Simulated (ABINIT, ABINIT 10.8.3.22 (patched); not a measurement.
# BeS (F-43m): changed settings of a GW run in ABINIT

A base run on BeS (F-43m), then changed inputs.

Program: ABINIT 10.8.3.22 (patched build). Level of theory: PBE and many-body steps on it, plane waves. Results are calculated unless marked as measured.

Most raw output is cut from this account.

The database entry behind the starting cell differs from later determinations by our own check (0.1 to 0.3 % short, probably kX units), so it need not match the best structure at ambient conditions.

**1. Starting point**

The structure is cubic, space group F-43m (No. 216). The conventional cell has a = 4.850 Å, b = 4.850 Å, c = 4.850 Å, α = 90.00°, β = 90.00°, γ = 90.00°. Be has 4 S at 2.10 Å nearest. Nearest to S lie 4 Be at 2.10 Å. Farther neighbours and most contacts between anions are not listed.

The cell and positions come from the Crystallography Open Database and are kept as given unless a step says otherwise.

**2. Screening, 4×4×4 mesh, 44 bands, screening to 152.4 eV**

This step: ABINIT 10.8.3.22 (patched build); RPA screening on PBE, plane waves, norm-conserving pseudopotentials.

The RPA dielectric matrix is built and inverted for each q.

File run.abi:

```
acell 3*1.0 Angstrom
rprim 
  0.000000000000 2.425000000000 2.425000000000
  2.425000000000 -0.000000000000 2.425000000000
  2.425000000000 2.425000000000 -0.000000000000
ntypat 2
znucl 4 16
natom 2
typat 1 2
xred 
  0.000000000000 0.000000000000 0.000000000000
  0.250000000000 0.250000000000 0.250000000000
pp_dirpath "pseudos"
pseudos "Be.upf, S.upf"
ecut 38
ngkpt 4 4 4
nshiftk 1
shiftk 0 0 0
kptopt 1
chksymbreak 0
istwfk *1
occopt 1
irdwfk 1
optdriver 3
nband 44
ecuteps 5.6
inclvkb 2
awtr 1
symchi 1
indata_prefix "in"
outdata_prefix "out"
tmpdata_prefix "tmp"
```

On the command line:

```sh
abinit run.abi > log
```

Run time: 7.9 s. Hardware: 1 MPI rank of Arm Neoverse V2, shared host; peak memory 0.16 GiB.

This step gave:

| Quantity | Value |
| --- | --- |
| ε∞ with local fields, on this mesh, along the program's q direction | 5.733 |
| the same without local fields | 6.635 |
| plasma frequency | 21.99 eV |
| plane waves in the screening matrix | 113 |

Local fields lower ε∞ by 14 %. On a Γ-centred mesh this coarse the value itself is usually too large, while a short band sum pulls it down.

**3. Base**

The self-energy is evaluated for the states that the input lists, and the levels follow from it, in one-shot runs by the linearised quasiparticle equation.

This step: G0W0 on PBE, plane waves, norm-conserving pseudopotentials.

run.abi, as its differences from that of step 2:

```diff
@@ -23,8 +23,17 @@
 irdwfk 1
-optdriver 3
+optdriver 4
 nband 44
+gwcalctyp 0
+ecutsigx 38
+symsigma 1
+nkptgw 2
+kptgw 
+  0.0000000000 0.0000000000 0.0000000000
+  0.5000000000 0.5000000000 0.0000000000
+bdgw 
+  3 8
+  4 7
 ecuteps 5.6
-inclvkb 2
-awtr 1
-symchi 1
+irdscr 1
+ppmodel 1
 indata_prefix "in"
```

On the command line:

```sh
abinit run.abi > log
```

It took 4.3 s on 1 MPI rank; peak memory 0.16 GiB.

Numbers from this step:

```yaml
g0w0_gap_on_the_points_computed: 4.427 eV
starting_gap_on_the_mesh: 3.114 eV
k_of_the_valence_top: 0, 0, 0
k_of_the_conduction_bottom: 0.5, 0.5, 0
z_at_the_valence_top: 0.795
z_at_the_conduction_bottom: 0.825
least_direct_g0w0_gap_on_the_computed_points: 7.241 eV
```

The gap on the mesh goes from 3.11 eV to 4.43 eV, a correction of +1.31 eV.

**4. Coulomb singularity**

run.abi, as its differences from that of step 3:

```diff
@@ -38,2 +38,3 @@
 ppmodel 1
+gw_icutcoul 3
 indata_prefix "in"
```

On the command line:

```sh
abinit run.abi > log
```

Elapsed: 4.2 s, on 1 MPI rank; peak memory 0.16 GiB.

This step gave:

| Quantity | Value |
| --- | --- |
| G0W0 gap on the points computed | 4.377 eV |
| starting gap on the mesh | 3.114 eV |
| k of the valence top | 0, 0, 0 |
| k of the conduction bottom | 0.5, 0.5, 0 |
| Z at the valence top | 0.802 |
| Z at the conduction bottom | 0.832 |
| least direct G0W0 gap on the computed points | 7.196 eV |

Against G0W0 in ABINIT (4×4×4 mesh, 44 bands, screening to 152.4 eV, Godby-Needs plasmon pole), the gap moves by −0.050 eV.

**5. Side by side**

Times are wall times on 1 MPI rank of Arm Neoverse V2, shared host, good to a factor of about two. A run's time includes the screening step that it read.

```tsv
run	mesh	bands	screening cutoff (eV)	DFT gap (eV)	gap on the mesh (eV)	direct (eV)	ε∞ used	time
base	4×4×4	44	152.4	3.114	4.427	7.241	5.73	12 s
Coulomb singularity	4×4×4	44	152.4	3.114	4.377	7.196	5.73	12 s
```

**6. What came out**

| Item | Value |
| --- | --- |
| base | 4.427 eV |
| Coulomb singularity | 4.377 eV |
| known limits | not at the basis limit; coarse k mesh |

Coulomb singularity: −0.050 eV against base (keys changed: gw_icutcoul). Bands and cutoff are finite, so the gap is not at the basis limit. The miss can reach some tenths of an eV and take either sign; the mesh is an error of its own. In the G0W0 runs levels were corrected at 2 k points alone, so a gap called «on the mesh» is the least over those, and an edge elsewhere would be missed. The 4×4×4 mesh is coarse for this cell, which bears on the long-range parts of exchange and screening.

[Paths, hosts, dates, memory and timing lines, banners, echoed tables and standing remarks are left out of the program output.]

[Logs are printed without paths, hosts, clocks, repeated set-up lines and the standing remarks that a program may print on its own settings, such as how far it seeks lower states.]

[Runs of the session that timed out or met a known fault of the program may be left out.]

[Hosts, paths, dates, database ids (printed as entryN), source tags and the programs' standing remarks are cut or masked in the printed files.]

[G0W0 gaps are taken among the corrected bands and points alone; a level outside them can change the order at an edge.]

[Where the unnamed code stands beside ABINIT at settings called matched, ABINIT's density can come from a denser mesh and the files from another edition; pairs whose starting gaps differed by over 0.03 eV were left out, so agreement reads better than it is.]
